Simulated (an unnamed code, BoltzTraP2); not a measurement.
# SiC (Moissanite 6H): gap and masses at several levels of theory

Wanted: gap, extrema and masses of SiC (Moissanite 6H) under several levels of theory at one cell.

Main program and level: unnamed code; DFT PBEsol, scalar-relativistic, plane waves, PAW, in the first sound run; inputs show where later runs differ.

The database entry behind the starting cell differs from later determinations by our own check (an axis about 0.5 % long against later determinations), so it need not match the best structure at ambient conditions.

### 1. Set-up

The structure is hexagonal, space group P6_3mc (No. 186). Conventional cell: a = 3.095 Å, b = 3.095 Å, c = 15.170 Å, α = 90.00°, β = 90.00°, γ = 120.00°. Nearest to Si lie 4 C at 1.90 Å. C has 4 Si at 1.90 Å nearest. Nearest to C lie 4 Si at 1.90 Å. Nearest to C lie 4 Si at 1.90 Å. Farther neighbours are not listed.

Structure file:

```cif
data_structure
_symmetry_space_group_name_H-M 'P6_3mc'
_symmetry_Int_Tables_number 186
_cell_length_a 3.0950
_cell_length_b 3.0950
_cell_length_c 15.1700
_cell_angle_alpha 90.000
_cell_angle_beta 90.000
_cell_angle_gamma 120.000
_cell_volume 125.85
loop_
_atom_site_label
_atom_site_type_symbol
_atom_site_symmetry_multiplicity
_atom_site_Wyckoff_symbol
_atom_site_fract_x
_atom_site_fract_y
_atom_site_fract_z
_atom_site_occupancy
Si1 Si 2 a 0.00000 0.00000 0.12500 1
Si2 Si 2 b 0.33333 0.66667 0.29170 1
Si3 Si 2 b 0.33333 0.66667 0.95830 1
C1 C 2 a 0.00000 0.00000 0.00000 1
C2 C 2 b 0.33333 0.66667 0.16670 1
C3 C 2 b 0.33333 0.66667 0.83330 1
```

### 2. Run at the given cell

The cell keeps its given size, so that the results do not carry the functional's error in volume. The ions relax in it.

File input.yaml:

```yaml
crystal:
  lattice:
    - [3.095, 0.0, 0.0]
    - [-1.5475, 2.680349, 0.0]
    - [0.0, 0.0, 15.17]
  atoms:
    - { symbol: Si, position: [0.0, 0.0, 0.125] }
    - { symbol: Si, position: [0.0, 0.0, 0.625] }
    - { symbol: Si, position: [0.333333, 0.666667, 0.2917] }
    - { symbol: Si, position: [0.666667, 0.333333, 0.7917] }
    - { symbol: Si, position: [0.333333, 0.666667, 0.9583] }
    - { symbol: Si, position: [0.666667, 0.333333, 0.4583] }
    - { symbol: C, position: [0.0, 0.0, 0.0] }
    - { symbol: C, position: [0.0, 0.0, 0.5] }
    - { symbol: C, position: [0.333333, 0.666667, 0.1667] }
    - { symbol: C, position: [0.666667, 0.333333, 0.6667] }
    - { symbol: C, position: [0.333333, 0.666667, 0.8333] }
    - { symbol: C, position: [0.666667, 0.333333, 0.3333] }
kpoints:
  mp_grid: { grid: [12, 12, 2] }
hamiltonian:
  xc: pbesol
scf:
  occupations: { method: gaussian, width: 0.02 }
output:
  forces: true
  stress: true
  eigenvalues: true
  populations: true
  write_density: true
  write_potential: true
  elf: true
  volumetric_format: npy
relax:
  adjacent_minimum: "off"
  f_tol: 0.001
  max_steps: 60
```

Command:

```console
dft run input.yaml --threads 4 --pin off --max-ram 16384MiB --backend cpu --events-out ev --progress --plain --runs-dir out
```

Numbers of over 12 decimals in the logs are rounded to 6 here.

The program printed:

```text
[...]
- { symbol: C, position: [0.666667, 0.333333, 0.333300] }
--- Löwdin populations: 12 sites ---
  site symbol       q [e]
     0     Si      2.9710
     1     Si      2.9710
     2     Si      2.9711
     3     Si      2.9711
     4     Si      2.9580
     5     Si      2.9580
     6      C      4.9644
     7      C      4.9644
     8      C      4.9537
     9      C      4.9537
    10      C      4.9515
    11      C      4.9515
  spilling = 0.009595 (of n_electrons = 48.000000)
[key lines of the parts left out:]
SCF converged after 6 iterations
Free energy (F): -5212.233194 eV
Fermi energy:    10.253543 eV
P = ⅓ Tr σ = -3.1560 GPa (-31.560 kbar)
```

Run time: 18 s. Hardware: 4 threads of Arm Neoverse V2, shared host; peak memory 0.49 GiB.

The steps of the relaxation:

| step | energy less that of the first step (eV) | largest force component (eV/Å) |
| --- | --- | --- |
| 1 | 0.0000 | 0.1432 |
| 2 | -0.0007 | 0.0656 |
| 3 | -0.0009 | 0.0095 |
| 4 | -0.0009 | 0.0021 |
| 5 | -0.0009 | 0.0000 |

The run keeps the 12 symmetry operations that it works with, so distortions that break them were not tested.

This step gave:

```
free energy                         : -5212.2332 eV
pressure                            : -3.156 GPa
energy per atom                     : -434.3528 eV
volume per atom                     : 10.49 Å³
VBM k                               : 0, 0, 0
CBM k                               : 0, -0.5, 0
gap on the ground-state mesh        : 1.927 eV
direct gap on the ground-state mesh : 3.025 eV
```

First to last step the energy falls by 0.001 eV; the largest move, 0.005 Å, is that of C7 and 1 other atom alike.

### 3. Curvature at the band edges

Central differences along 13 directions give the curvature at each extremum. Two step lengths are used, which the caption names.

File input.yaml:

```yaml
crystal:
  lattice:
    - [3.0950002167, 0.0, 0.0]
    - [-1.5475001083, 2.6803488124, 0.0]
    - [0.0, 0.0, 15.17]
  atoms:
    - { symbol: Si, position: [0.0, 0.0, 0.1250583494] }
    - { symbol: Si, position: [0.0, 0.0, 0.6250583494] }
    - { symbol: Si, position: [0.3333333333, 0.6666666667, 0.2918384344] }
    - { symbol: Si, position: [0.6666666667, 0.3333333333, 0.7918384344] }
    - { symbol: Si, position: [0.3333333333, 0.6666666667, 0.9583279452] }
    - { symbol: Si, position: [0.6666666667, 0.3333333333, 0.4583279452] }
    - { symbol: C, position: [0.0, 0.0, -0.0003377884] }
    - { symbol: C, position: [0.0, 0.0, 0.4996622116] }
    - { symbol: C, position: [0.3333333333, 0.6666666667, 0.1668127793] }
    - { symbol: C, position: [0.6666666667, 0.3333333333, 0.6668127793] }
    - { symbol: C, position: [0.3333333333, 0.6666666667, 0.83330028] }
    - { symbol: C, position: [0.6666666667, 0.3333333333, 0.33330028] }
kpoints:
  mp_grid: { grid: [12, 12, 2] }
hamiltonian:
  xc: pbesol
scf:
  occupations: { method: gaussian, width: 0.01 }
  n_extra_bands: 18
output:
  eigenvalues: true
  eigenstates:
    kpoints:
      - [0.0, -0.5, 0.241761712]
      - [0.003940677, -0.501970338, 0.241761712]
      - [0.0, -0.496587274, 0.241761712]
      - [0.0, -0.5, 0.261076756]
      - [0.002786479, -0.498980078, 0.241761712]
      - [0.002786479, -0.503806401, 0.241761712]
      - [0.002786479, -0.50139324, 0.25541951]
      - [0.002786479, -0.50139324, 0.228103913]
      [... 98 more points cut here ...]
checkpoint:
  read: start.run
  write: ck
  compress: false
  write_wavefunctions: false
  write_every: 100000
```

The program printed:

```text
Warning: checkpoint.read: basis.xc_grid differs: saved 2, current 1 (points along each axis for each point of the dense box; where the key is left out runs that use forces, runs that use the stress, dielectric runs by a finite field, finite-displacement phonons, runs of phonons.displacement_patterns under a GGA or a meta-GGA, phonons by method: dfpt, dielectric runs by the response, runs on support functions, runs on [...]
[...]
--- Band table (eV; the first three rows and the last of 38) ---
  k-point 0: bands = [... 20 lower, 8.9857, 9.2646, 9.2899, 9.2899, 14.2705, 14.4414, 14.8466, 15.3576, ... 14 higher]
  k-point 1: bands = [... 20 lower, 9.1935, 9.1935, 9.1935, 9.1935, 14.3373, 14.3373, 15.0794, 15.0794, ... 14 higher]
  k-point 2: bands = [... 20 lower, 8.8422, 8.8745, 9.1862, 9.2425, 14.5898, 14.7846, 15.0304, 15.4909, ... 14 higher]
  k-point 37: bands = [... 20 lower, 6.6595, 6.6595, 7.0353, 7.0353, 12.8483, 12.8483, 13.5214, 13.5214, ... 14 higher]
[key lines of the parts left out:]
SCF converged after 6 iterations
Free energy (F): -5212.233322 eV
Fermi energy:    10.253579 eV
```

It took 15 s on 4 threads; peak memory 0.57 GiB; 59 s of CPU time.

This step gave:

```yaml
free_energy: -5212.2333 eV
gap: 1.919 eV
least_direct_gap_at_the_extrema: 3.068 eV
```

Principal masses from central differences at 0.008 and 0.03 1/Å; none where several bands meet, where no mass tensor could be fitted or where the gap at the point is too small for a parabola. Band extrema:

| band | point | k1 | k2 | k3 | valleys in the zone | degeneracy | E - E_VBM (eV) | direct gap there (eV) | m1 (m_e) | m2 (m_e) | m3 (m_e) | DOS mass of one valley (m_e) | conductivity mass (m_e) | non-parabolicity (1/eV) |
| --- | --- | --- | --- | --- | --- | --- | --- | --- | --- | --- | --- | --- | --- | --- |
| conduction | (0,-0.5,0.24) | 0 | -0.5 | 0.2418 | 6 | 1 | 1.919 | 3.068 | 0.234 | 0.743 | 1.47 | 0.635 | 0.476 | - |
| valence | Γ | 0 | 0 | 0 | 1 | 2 | 0 | 4.981 | - | - | - | - | - | - |

The refined gap is 1.919 eV, 8 meV under the value on the ground-state mesh, which misses an extremum.

### 4. Self-consistent run, PBE with spin–orbit coupling

This step: DFT PBE, spin-orbit coupling, plane waves, PAW (unnamed code).

input.yaml, the sections that differ from step 3:

```yaml
hamiltonian:
  xc: pbe
  pseudopotentials: { kind: paw_fr }
scf:
  occupations: { method: gaussian, width: 0.01 }
output:
  forces: true
  stress: true
  eigenvalues: true
  populations: true
  write_density: true
  write_potential: true
  elf: true
  volumetric_format: npy
magnetization:
  noncollinear: true
  spin_orbit: true
# crystal, kpoints: as in step 3
# checkpoint: removed
```

The program printed:

```text
[...]
non-collinear run that drives no moment, with spin-orbit: no starting moment large enough to seed its density (crystal.atoms[].spin), no starting occupations that ask for one, no magnetisation constraint and no magnetic field, so the semilocal B_xc is pinned to zero
Crystal: 12 atoms, lattice volume = 125.845 Å³
[...]
--- Löwdin populations: 12 sites ---
  site symbol       q [e]
     0     Si      2.9530
     1     Si      2.9530
     2     Si      2.9533
     3     Si      2.9533
     4     Si      2.9401
     5     Si      2.9401
     6      C      4.9821
     7      C      4.9821
     8      C      4.9715
     9      C      4.9715
    10      C      4.9691
    11      C      4.9691
  spilling = 0.009623 (of n_electrons = 48.000000)
[key lines of the parts left out:]
SCF converged after 10 iterations
Magnetization: |M| = 0.0000 μB,  M = (+0.0000, +0.0000, +0.0000) μB
Free energy (F): -5322.985078 eV
Fermi energy:    10.371296 eV
P = ⅓ Tr σ = 0.2325 GPa (2.325 kbar)
```

Run time: 37 s. Hardware: 4 threads; peak memory 1.4 GiB; 2.5 min of CPU time.

This step gave:

```
free energy                         : -5322.9851 eV
pressure                            : 0.2325 GPa
energy per atom                     : -443.5821 eV
gap on the ground-state mesh        : 2.030 eV
direct gap on the ground-state mesh : 3.128 eV
```

At this level the gap is 2.03 eV on the k-mesh of the self-consistent run, which can miss the band edges.

### 5. Curvature at the band edges, PBE with spin–orbit coupling

input.yaml, as its differences from that of step 4:

```diff
@@ -25,11 +25,16 @@
   occupations: { method: gaussian, width: 0.01 }
+  n_extra_bands: 36
 output:
-  forces: true
-  stress: true
   eigenvalues: true
-  populations: true
-  write_density: true
-  write_potential: true
-  elf: true
-  volumetric_format: npy
+  eigenstates:
+    kpoints:
+      - [0.0, -0.5, 0.231901076]
+      - [0.003940677, -0.501970338, 0.231901076]
+      - [0.0, -0.496587274, 0.231901076]
+      - [0.0, -0.5, 0.25121612]
+      - [0.002786479, -0.498980078, 0.231901076]
+      - [0.002786479, -0.503806401, 0.231901076]
+      - [0.002786479, -0.50139324, 0.245558875]
+      - [0.002786479, -0.50139324, 0.218243278]
+      [... 98 more points cut here ...]
 magnetization:
@@ -37 +42,7 @@
   spin_orbit: true
+checkpoint:
+  read: start.run
+  write: ck
+  compress: false
+  write_wavefunctions: false
+  write_every: 100000
```

The program printed:

```text
[...]
Crystal: 12 atoms, lattice volume = 125.845 Å³
Basis set: ecut = 420 eV, 2451 PW (Γ)
Bands: 84, of which v1, the nominal top of the filled ones, is band 48 counted from 1 (47 counted from 0)
Symmetry: 12 space group operations + 12 with time reversal
[...]
k-points: 38 of 288
[...]
k-point 0: bands = [... 44 lower, 9.3489, 9.3489, 9.3561, 9.3561, 14.3945, 14.3945, 14.5670, 14.5670, ... 32 higher]
  k-point 1: bands = [... 44 lower, 9.2608, 9.2608, 9.2608, 9.2608, 14.4619, 14.4619, 14.4619, 14.4619, ... 32 higher]
  k-point 2: bands = [... 44 lower, 9.2471, 9.2503, 9.3039, 9.3040, 14.7176, 14.7179, 14.9114, 14.9124, ... 32 higher]
  k-point 37: bands = [... 44 lower, 7.1178, 7.1178, 7.1186, 7.1186, 13.0277, 13.0277, 13.0304, 13.0304, ... 32 higher]
[key lines of the parts left out:]
SCF converged after 2 iterations
Magnetization: |M| = 0.0000 μB,  M = (+0.0000, +0.0000, +0.0000) μB
Free energy (F): -5322.985205 eV
Fermi energy:    10.371288 eV
```

Run time: 2 min. Hardware: 4 threads; peak memory 1.6 GiB; 7.9 min of CPU time.

Numbers from this step:

| Property | Result |
| --- | --- |
| free energy | -5322.9852 eV |
| gap | 2.024 eV |
| valence splittings | 0.0073, 0.0314 eV below the top, at the valence-band maximum |
| least direct gap at the extrema | 3.168 eV |

Principal masses from central differences at 0.008 and 0.03 1/Å; none where several bands meet, where no mass tensor could be fitted or where the gap at the point is too small for a parabola; none for the valence maximum, since another band lies close below it and the curvature changes within a few kT or between the two step lengths. Band extrema:

| band | point | k1 | k2 | k3 | valleys in the zone | degeneracy | E - E_VBM (eV) | direct gap there (eV) | m1 (m_e) | m2 (m_e) | m3 (m_e) | DOS mass of one valley (m_e) | conductivity mass (m_e) | non-parabolicity (1/eV) |
| --- | --- | --- | --- | --- | --- | --- | --- | --- | --- | --- | --- | --- | --- | --- |
| conduction | (0,-0.5,0.23) | 0 | -0.5 | 0.2319 | 6 | 2 | 2.024 | 3.168 | 0.24 | 0.743 | 1.61 | 0.659 | 0.489 | - |
| valence | Γ | 0 | 0 | 0 | 1 | 2 | 0 | 5.038 | - | - | - | - | - | - |

The gap goes from 1.92 eV at the first level to 2.02 eV.

### 6. Ground state, BLYP

This step: DFT BLYP, scalar-relativistic, plane waves, PAW (unnamed code).

input.yaml, the sections that differ from step 5:

```yaml
hamiltonian:
  xc: blyp
scf:
  occupations: { method: gaussian, width: 0.01 }
output:
  forces: true
  stress: true
  eigenvalues: true
  populations: true
# crystal, kpoints: as in step 5
# magnetization: removed
# checkpoint: removed
```

The program printed:

```text
[...]
Crystal: 12 atoms, lattice volume = 125.845 Å³
Basis set: ecut = 420 eV, 2451 PW (Γ), exchange–correlation on 48×48×216 points (8 copies of the dense FFT grid, shifted against one another)
Bands: 36, of which v1, the nominal top of the filled ones, is band 24 counted from 1 (23 counted from 0)
Symmetry: 12 space group operations
[...]
k-points: 38 of 288
[...]
--- Löwdin populations: 12 sites ---
  site symbol       q [e]
     0     Si      2.9243
     1     Si      2.9243
     2     Si      2.9246
     3     Si      2.9246
     4     Si      2.9109
     5     Si      2.9109
     6      C      5.0103
     7      C      5.0103
     8      C      4.9996
     9      C      4.9996
    10      C      4.9972
    11      C      4.9972
  spilling = 0.009714 (of n_electrons = 48.000000)
[key lines of the parts left out:]
SCF converged after 6 iterations
Free energy (F): -5349.195253 eV
Fermi energy:    10.910864 eV
P = ⅓ Tr σ = 4.7596 GPa (47.596 kbar)
```

Run time: 4.4 s. Hardware: 4 threads; peak memory 0.47 GiB.

Numbers from this step:

* free energy: -5349.1953 eV
* pressure: 4.760 GPa
* energy per atom: -445.7663 eV
* gap on the ground-state mesh: 2.338 eV
* direct gap on the ground-state mesh: 3.419 eV

Between step 4 and this run (BLYP and no spin-orbit) the value for the gap on the ground-state mesh moves from 2.03 eV to 2.34 eV.

### 7. Curvature at the band edges, BLYP

input.yaml, as its differences from that of step 6:

```diff
@@ -24,6 +24,21 @@
   occupations: { method: gaussian, width: 0.01 }
+  n_extra_bands: 18
 output:
-  forces: true
-  stress: true
   eigenvalues: true
-  populations: true
+  eigenstates:
+    kpoints:
+      - [0.0, -0.5, 0.213048458]
+      - [0.003940677, -0.501970338, 0.213048458]
+      - [0.0, -0.496587274, 0.213048458]
+      - [0.0, -0.5, 0.232363502]
+      - [0.002786479, -0.498980078, 0.213048458]
+      - [0.002786479, -0.503806401, 0.213048458]
+      - [0.002786479, -0.50139324, 0.226706256]
+      - [0.002786479, -0.50139324, 0.199390659]
+      [... 98 more points cut here ...]
+checkpoint:
+  read: start.run
+  write: ck
+  compress: false
+  write_wavefunctions: false
+  write_every: 100000
```

The program printed:

```text
[...]
Crystal: 12 atoms, lattice volume = 125.845 Å³
Basis set: ecut = 420 eV, 2451 PW (Γ), exchange–correlation on 48×48×216 points (8 copies of the dense FFT grid, shifted against one another)
Bands: 42, of which v1, the nominal top of the filled ones, is band 24 counted from 1 (23 counted from 0)
Symmetry: 12 space group operations
[...]
k-points: 38 of 288
[...]
--- Band table (eV; the first three rows and the last of 38) ---
  k-point 0: bands = [... 20 lower, 9.4444, 9.7179, 9.7417, 9.7417, 14.9138, 15.0938, 15.4869, 16.0096, ... 14 higher]
  k-point 1: bands = [... 20 lower, 9.6477, 9.6477, 9.6477, 9.6477, 14.9832, 14.9832, 15.7262, 15.7262, ... 14 higher]
  k-point 2: bands = [... 20 lower, 9.3056, 9.3357, 9.6415, 9.6921, 15.2404, 15.4327, 15.6909, 16.1679, ... 14 higher]
  k-point 37: bands = [... 20 lower, 7.2085, 7.2085, 7.5638, 7.5638, 13.6979, 13.6979, 14.3213, 14.3213, ... 14 higher]
[key lines of the parts left out:]
SCF converged after 2 iterations
Free energy (F): -5349.195253 eV
Fermi energy:    10.910881 eV
```

Run time: 15 s. Hardware: 4 threads; peak memory 0.59 GiB.

Numbers from this step:

```
gap                             : 2.334 eV
least direct gap at the extrema : 3.452 eV
```

Principal masses from central differences at 0.008 and 0.03 1/Å; none where several bands meet, where no mass tensor could be fitted or where the gap at the point is too small for a parabola. Band extrema:

| band | point | k1 | k2 | k3 | valleys in the zone | degeneracy | E - E_VBM (eV) | direct gap there (eV) | m1 (m_e) | m2 (m_e) | m3 (m_e) | DOS mass of one valley (m_e) | conductivity mass (m_e) | non-parabolicity (1/eV) |
| --- | --- | --- | --- | --- | --- | --- | --- | --- | --- | --- | --- | --- | --- | --- |
| conduction | (0,-0.5,0.21) | 0 | -0.5 | 0.213 | 6 | 1 | 2.334 | 3.452 | 0.258 | 0.765 | 2.07 | 0.742 | 0.53 | - |
| valence | Γ | 0 | 0 | 0 | 1 | 2 | 0 | 5.172 | - | - | - | - | - | - |

The gap goes from 1.92 eV at the first level to 2.33 eV.

### 8. Ground state, r2SCAN

The same cell under r2SCAN, with the cutoff that its files recommend.

This step: DFT r2SCAN, scalar-relativistic, plane waves, PAW (unnamed code).

input.yaml, the sections that differ from step 7:

```yaml
hamiltonian:
  xc: r2scan
scf:
  occupations: { method: gaussian, width: 0.01 }
output:
  forces: true
  stress: true
  eigenvalues: true
  populations: true
# crystal, kpoints: as in step 7
# checkpoint: removed
```

The program printed:

```text
[...]
Crystal: 12 atoms, lattice volume = 125.845 Å³
Basis set: ecut = 500 eV, 3211 PW (Γ), exchange–correlation on 96×96×480 points (64 copies of the dense FFT grid, shifted against one another)
Bands: 36, of which v1, the nominal top of the filled ones, is band 24 counted from 1 (23 counted from 0)
Symmetry: 12 space group operations
[...]
k-points: 38 of 288
[...]
--- Löwdin populations: 12 sites ---
  site symbol       q [e]
     0     Si      2.9065
     1     Si      2.9065
     2     Si      2.9063
     3     Si      2.9063
     4     Si      2.8916
     5     Si      2.8916
     6      C      5.0250
     7      C      5.0250
     8      C      5.0135
     9      C      5.0135
    10      C      5.0113
    11      C      5.0113
  spilling = 0.010241 (of n_electrons = 48.000000)
[key lines of the parts left out:]
SCF converged after 8 iterations
Free energy (F): -5347.986664 eV
Fermi energy:    10.432632 eV
P = ⅓ Tr σ = -3.2911 GPa (-32.911 kbar)
```

The job ended after 8.2 s (4 threads; peak memory 0.7 GiB).

This step gave:

```yaml
free_energy: -5347.9867 eV
pressure: -3.291 GPa
energy_per_atom: -445.6656 eV
gap_on_the_ground_state_mesh: 2.393 eV
direct_gap_on_the_ground_state_mesh: 3.541 eV
```

Against step 6 (now r2SCAN and cutoff 500 eV), the gap on the ground-state mesh goes from 2.34 to 2.39 eV and the direct gap on the ground-state mesh goes from 3.42 eV to 3.54 eV.

(Part 1 of 2 ends here.)

[Launcher and loader lines and one remark on files are left out of these logs.]

[Logs are printed without paths, hosts, clocks, repeated set-up lines and the standing remarks that a program may print on its own settings, such as how far it seeks lower states.]

[Hosts, paths, dates, database ids (printed as entryN), source tags and the programs' standing remarks are cut or masked in the printed files.]
